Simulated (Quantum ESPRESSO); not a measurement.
# Phonon transport in ZnSe (F-43m) with pw.x and phono3py, part 4 of 5

Aim: the lattice thermal conductivity of ZnSe, from forces on displaced supercells.

What experiment has found for this phase:
- thermal conductivity 19 W/m/K near room temperature (given in “Combining the AFLOW GIBBS and Elastic Libraries to efficiently and robustly screen thermo-mechanical properties of solids”, 2017, arXiv:1611.05714)

Quantum ESPRESSO 7.5; DFT LDA, scalar-relativistic, plane waves, GBRV ultrasoft pseudopotentials.

So far. Step 3 (Relaxation): After the last step pw.x solved the final cell once more on a basis chosen for it, which moves the energy without moving the atoms. Step 4 (Self-consistent run): On a basis chosen for the relaxed cell the pressure is 0.018 GPa, small enough for phonons. The relaxed cell has a = 5.563 Å (conventional setting).

**5. Zone-centre response**

In a polar crystal the Born charges and ε∞ give the long-range dipole term that a finite supercell misses.

Input file ph.in:

```
phonons
&INPUTPH
  prefix = 'x'
  outdir = './tmp'
  fildyn = 'x.dyn'
  tr2_ph = 1.0d-18
  epsil  = .true.
/
0.000000000 0.000000000 0.000000000
```

Input file scf.in:

```
&CONTROL
  calculation = 'scf'
  prefix      = 'x'
  outdir      = './tmp'
  pseudo_dir  = './pseudo'
  tprnfor     = .true.
  tstress     = .true.
/
&SYSTEM
  ibrav       = 0
  nat         = 2
  ntyp        = 2
  ecutwfc     = 45.0
  ecutrho     = 270.0
  occupations = 'fixed'
  nbnd        = 15
/
&ELECTRONS
  conv_thr         = 1.0d-12
  mixing_beta      = 0.7
  electron_maxstep = 100
/
ATOMIC_SPECIES
 Zn     65.3800  Zn.upf
 Se     78.9710  Se.upf
CELL_PARAMETERS angstrom
     0.000000000    2.782000000    2.782000000
     2.782000000    0.000000000    2.782000000
     2.782000000    2.782000000    0.000000000
ATOMIC_POSITIONS crystal
 Zn     0.000000000   0.000000000   0.000000000
 Se     0.250000000   0.250000000   0.250000000
K_POINTS automatic
 8 8 8 0 0 0
```

Command:

```console
> OMP_NUM_THREADS=1 mpirun -n 8 ph.x -nk 8 -in ph.in > ph.out
```

The log of the run:

```text
[banner, memory and clock lines left out]
Program PHONON v.7.5

     ./tmp/x.save/

     IMPORTANT: XC functional enforced from input :
     Exchange-correlation= PZ
                           (   1   1   0   0   0   0   0)
     Any further DFT definition will be discarded
     Please, verify this is what you really want

     G-vector sticks info

     Reading collected, re-writing distributed wavefunctions in ./tmp/

     Number and degeneracy of irreps per q-point
       N         xq(1)         xq(2)         xq(3)   N irreps
       1   0.000000000   0.000000000   0.000000000       2
        3   3

     Calculation of q =    0.0000000   0.0000000   0.0000000

     phonons

     bravais-lattice index     =            0
     lattice parameter (alat)  =       7.4348  a.u.
     unit-cell volume          =     290.6016 (a.u.)^3
     number of atoms/cell      =            2
     number of atomic types    =            2
     kinetic-energy cut-off    =      45.0000  Ry
     charge density cut-off    =     270.0000  Ry
     convergence threshold     =      1.0E-18
     beta                      =       0.7000
     number of iterations used =            4
     Exchange-correlation= PZ
                           (   1   1   0   0   0   0   0)

     celldm(1)=    7.43483  celldm(2)=    0.00000  celldm(3)=    0.00000
     celldm(4)=    0.00000  celldm(5)=    0.00000  celldm(6)=    0.00000

     crystal axes: (cart. coord. in units of alat)
               a(1) = (  0.0000  0.7071  0.7071 )
               a(2) = (  0.7071  0.0000  0.7071 )
               a(3) = (  0.7071  0.7071  0.0000 )

     reciprocal axes: (cart. coord. in units 2 pi/alat)
               b(1) = ( -0.7071  0.7071  0.7071 )
               b(2) = (  0.7071 -0.7071  0.7071 )
               b(3) = (  0.7071  0.7071 -0.7071 )

     Atoms inside the unit cell:

     Cartesian axes

     site n.  atom      mass           positions (alat units)
        1  Zn     65.3800   tau(    1) = (    0.00000    0.00000    0.00000  )
        2  Se     78.9710   tau(    2) = (    0.35355    0.35355    0.35355  )

     Computing dynamical matrix for
                    q = (   0.0000000   0.0000000   0.0000000 )

     25 Sym.Ops. (with q -> -q+G )

     G cutoff =  378.0472  (  22075 G-vectors)     FFT grid: ( 40, 40, 40)
     G cutoff =  252.0315  (  11935 G-vectors)  smooth grid: ( 32, 32, 32)
     number of k points=    29
                       cart. coord. in units 2pi/alat
        k(    1) = (   0.0000000   0.0000000   0.0000000), wk =   0.0039062
        k(    2) = (   0.0883883   0.0883883  -0.0883883), wk =   0.0312500
        k(    3) = (   0.1767767   0.1767767  -0.1767767), wk =   0.0312500
        k(    4) = (   0.2651650   0.2651650  -0.2651650), wk =   0.0312500
        k(    5) = (  -0.3535534  -0.3535534   0.3535534), wk =   0.0156250
        k(    6) = (   0.1767767   0.0000000   0.0000000), wk =   0.0234375
        k(    7) = (   0.2651650   0.0883883  -0.0883883), wk =   0.0937500
        k(    8) = (   0.3535534   0.1767767  -0.1767767), wk =   0.0937500
        k(    9) = (  -0.2651650  -0.4419417   0.4419417), wk =   0.0937500
        k(   10) = (  -0.1767767  -0.3535534   0.3535534), wk =   0.0937500
        k(   11) = (  -0.0883883  -0.2651650   0.2651650), wk =   0.0937500
        k(   12) = (   0.0000000  -0.1767767   0.1767767), wk =   0.0468750
        k(   13) = (   0.3535534   0.0000000   0.0000000), wk =   0.0234375
        k(   14) = (   0.4419417   0.0883883  -0.0883883), wk =   0.0937500
        k(   15) = (  -0.1767767  -0.5303301   0.5303301), wk =   0.0937500
        k(   16) = (  -0.0883883  -0.4419417   0.4419417), wk =   0.0937500
[...]
k(   22) = (   0.3535534   0.1767767   0.0000000), wk =   0.0937500
        k(   23) = (  -0.2651650  -0.4419417   0.6187184), wk =   0.1875000
        k(   24) = (  -0.1767767  -0.3535534   0.5303301), wk =   0.0937500
        k(   25) = (  -0.1767767  -0.5303301   0.7071068), wk =   0.0937500
        k(   26) = (  -0.0883883  -0.4419417   0.6187184), wk =   0.1875000
        k(   27) = (   0.0000000  -0.3535534   0.5303301), wk =   0.0937500
        k(   28) = (  -0.7071068   0.1767767  -0.0000000), wk =   0.0468750
        k(   29) = (  -0.7071068   0.3535534   0.0000000), wk =   0.0234375

     PseudoPot. # 1 for Zn read from file:
     ./pseudo/Zn.upf
     Pseudo is Ultrasoft, Zval = 20.0
     Using radial grid of  943 points,  6 beta functions with:
                l(1) =   0
                l(2) =   0
                l(3) =   1
                l(4) =   1
                l(5) =   2
                l(6) =   2
     Q(r) pseudized with  8 coefficients,  rinner =    1.100   1.100   1.100
                                                       1.100   1.100

     PseudoPot. # 2 for Se read from file:
     ./pseudo/Se.upf
     Pseudo is Ultrasoft + core correction, Zval =  6.0
     Using radial grid of  877 points,  6 beta functions with:
                l(1) =   0
                l(2) =   0
                l(3) =   1
                l(4) =   1
                l(5) =   2
                l(6) =   2
     Q(r) pseudized with  8 coefficients,  rinner =    1.300   1.300   1.300
                                                       1.300   1.300

     Mode symmetry, T_d (-43m)  point group:

     Electric field:
     Dielectric constant
     Born effective charges as d Force / d E

     Atomic displacements:
     There are    2 irreducible representations

     Representation     1      3 modes -  To be done

     Representation     2      3 modes -  To be done

     Alpha used in Ewald sum =   2.6000

     Electric Fields Calculation

      thresh= 1.000E-02 alpha_mix =  0.700 |ddv_scf|^2 =  1.888E-07

      thresh= 4.345E-05 alpha_mix =  0.700 |ddv_scf|^2 =  9.762E-09

      thresh= 9.880E-06 alpha_mix =  0.700 |ddv_scf|^2 =  1.015E-10

      thresh= 1.008E-06 alpha_mix =  0.700 |ddv_scf|^2 =  1.763E-12

      thresh= 1.328E-07 alpha_mix =  0.700 |ddv_scf|^2 =  8.142E-14

      thresh= 2.853E-08 alpha_mix =  0.700 |ddv_scf|^2 =  1.553E-16

      thresh= 1.246E-09 alpha_mix =  0.700 |ddv_scf|^2 =  8.680E-18

      thresh= 2.946E-10 alpha_mix =  0.700 |ddv_scf|^2 =  1.676E-20

     End of electric fields calculation

          Dielectric constant in cartesian axis

          (       8.368059765      -0.000000000      -0.000000000 )
          (      -0.000000000       8.368059765       0.000000000 )
          (       0.000000000       0.000000000       8.368059765 )

          Effective charges (d Force / dE) in cartesian axis without acoustic sum rule applied (asr)

           atom    1  Zn    Mean Z*:        1.97725
      Ex  (        1.97725       -0.00000       -0.00000 )
      Ey  (        0.00000        1.97725        0.00000 )
      Ez  (       -0.00000        0.00000        1.97725 )
           atom    2  Se    Mean Z*:       -2.03264
      Ex  (       -2.03264        0.00000        0.00000 )
      Ey  (        0.00000       -2.03264        0.00000 )
      Ez  (        0.00000        0.00000       -2.03264 )

          Effective charges Sum: Mean:       -0.05539
             -0.05539        0.00000        0.00000
              0.00000       -0.05539        0.00000
              0.00000        0.00000       -0.05539

          Effective charges (d Force / dE) in cartesian axis with asr applied:
           atom    1  Zn    Mean Z*:        2.00494
      E*x (        2.00494       -0.00000       -0.00000 )
      E*y (       -0.00000        2.00494        0.00000 )
      E*z (       -0.00000        0.00000        2.00494 )
           atom    2  Se    Mean Z*:       -2.00494
      E*x (       -2.00494        0.00000        0.00000 )
      E*y (        0.00000       -2.00494       -0.00000 )
      E*z (        0.00000       -0.00000       -2.00494 )

     Representation #   1 modes #   1   2   3

     Self-consistent Calculation

      thresh= 1.000E-02 alpha_mix =  0.700 |ddv_scf|^2 =  8.007E-08

      thresh= 2.830E-05 alpha_mix =  0.700 |ddv_scf|^2 =  3.822E-09

      thresh= 6.183E-06 alpha_mix =  0.700 |ddv_scf|^2 =  2.608E-10

      thresh= 1.615E-06 alpha_mix =  0.700 |ddv_scf|^2 =  1.348E-12

      thresh= 1.161E-07 alpha_mix =  0.700 |ddv_scf|^2 =  1.053E-14

      thresh= 1.026E-08 alpha_mix =  0.700 |ddv_scf|^2 =  2.492E-16

      thresh= 1.579E-09 alpha_mix =  0.700 |ddv_scf|^2 =  1.183E-17

      thresh= 3.439E-10 alpha_mix =  0.700 |ddv_scf|^2 =  4.163E-20

     End of self-consistent calculation

     Convergence has been achieved

     Representation #   2 modes #   4   5   6

     Self-consistent Calculation

      thresh= 1.000E-02 alpha_mix =  0.700 |ddv_scf|^2 =  1.032E-05

      thresh= 3.213E-04 alpha_mix =  0.700 |ddv_scf|^2 =  1.251E-07

      thresh= 3.537E-05 alpha_mix =  0.700 |ddv_scf|^2 =  4.674E-09

      thresh= 6.837E-06 alpha_mix =  0.700 |ddv_scf|^2 =  7.600E-11

      thresh= 8.718E-07 alpha_mix =  0.700 |ddv_scf|^2 =  1.573E-12

      thresh= 1.254E-07 alpha_mix =  0.700 |ddv_scf|^2 =  7.207E-15

      thresh= 8.490E-09 alpha_mix =  0.700 |ddv_scf|^2 =  2.958E-16

      thresh= 1.720E-09 alpha_mix =  0.700 |ddv_scf|^2 =  3.201E-18

      thresh= 1.789E-10 alpha_mix =  0.700 |ddv_scf|^2 =  1.770E-20

     End of self-consistent calculation

     Convergence has been achieved

     Number of q in the star =    1
     List of q in the star:
          1   0.000000000   0.000000000   0.000000000

          Dielectric constant in cartesian axis

          (       8.368059765      -0.000000000      -0.000000000 )
          (      -0.000000000       8.368059765       0.000000000 )
          (       0.000000000       0.000000000       8.368059765 )

          Effective charges (d Force / dE) in cartesian axis without acoustic sum rule applied (asr)

           atom    1  Zn    Mean Z*:        1.97725
      Ex  (        1.97725       -0.00000       -0.00000 )
      Ey  (        0.00000        1.97725        0.00000 )
      Ez  (       -0.00000        0.00000        1.97725 )
           atom    2  Se    Mean Z*:       -2.03264
      Ex  (       -2.03264        0.00000        0.00000 )
      Ey  (        0.00000       -2.03264        0.00000 )
      Ez  (        0.00000        0.00000       -2.03264 )

          Effective charges Sum: Mean:       -0.05539
             -0.05539        0.00000        0.00000
              0.00000       -0.05539        0.00000
              0.00000        0.00000       -0.05539

          Effective charges (d Force / dE) in cartesian axis with asr applied:
           atom    1  Zn    Mean Z*:        2.00494
      E*x (        2.00494       -0.00000       -0.00000 )
      E*y (       -0.00000        2.00494        0.00000 )
      E*z (       -0.00000        0.00000        2.00494 )
           atom    2  Se    Mean Z*:       -2.00494
      E*x (       -2.00494        0.00000        0.00000 )
      E*y (        0.00000       -2.00494       -0.00000 )
      E*z (        0.00000       -0.00000       -2.00494 )

     Diagonalizing the dynamical matrix

     q = (    0.000000000   0.000000000   0.000000000 )

 **************************************************************************
     freq (    1) =      -0.242894 [THz] =      -8.102069 [cm-1]
     freq (    2) =      -0.242894 [THz] =      -8.102069 [cm-1]
     freq (    3) =      -0.242894 [THz] =      -8.102069 [cm-1]
     freq (    4) =       6.579284 [THz] =     219.461288 [cm-1]
     freq (    5) =       6.579284 [THz] =     219.461288 [cm-1]
     freq (    6) =       6.579284 [THz] =     219.461288 [cm-1]
 **************************************************************************

     Mode symmetry, T_d (-43m)  point group:

     freq (   1-   3) =         -8.1  [cm-1]   --> T_2  G_15 P_4   I+R
     freq (   4-   6) =        219.5  [cm-1]   --> T_2  G_15 P_4   I+R
```

Elapsed: 2.4 min, on 8 MPI ranks of Arm Neoverse N1, shared host.

This step gave:

| Item | Value |
| --- | --- |
| Γ frequencies | -8.1, -8.1, -8.1, 219.5, 219.5, 219.5 cm⁻¹ (negative: imaginary) |
| Γ symmetry | T_2 G_15 P_4 I+R, T_2 G_15 P_4 I+R, T_2 G_15 P_4 I+R, T_2 G_15 P_4 I+R, T_2 G_15 P_4 I+R, T_2 G_15 P_4 I+R |

ε∞:

```
8.37 0.00 0.00
0.00 8.37 0.00
0.00 0.00 8.37
```

Born charge (rows field, columns displacement), before the sum rule (e), principal values of the symmetric part by kind of site:

```
atom  atoms with these values    low  middle   high   mean
 Zn1                        1   1.98    1.98   1.98   1.98
 Se2                        1  -2.03   -2.03  -2.03  -2.03
```

In full for Se2:

```
-2.03  0.00  0.00
 0.00 -2.03  0.00
 0.00  0.00 -2.03
```

The Born charges sum to zero within 0.055 e; the rest is removed before use. Acoustic frequencies in this log differ from zero by the error of the sum rule, which ph.x does not impose.

[end of part 4 of 5]

[Logs are printed without paths, hosts, clocks, repeated set-up lines and the standing remarks that a program may print on its own settings, such as how far it seeks lower states.]

[Hosts, paths, dates, database ids (printed as entryN), source tags and the programs' standing remarks are cut or masked in the printed files.]

[A step with changed settings may run another functional than the one named; its input shows which.]

[Pressures of single members of a volume series are the stress at the run's cutoff; with an incomplete basis they can lie off −dE/dV of the same runs, and they are not shown converged.]
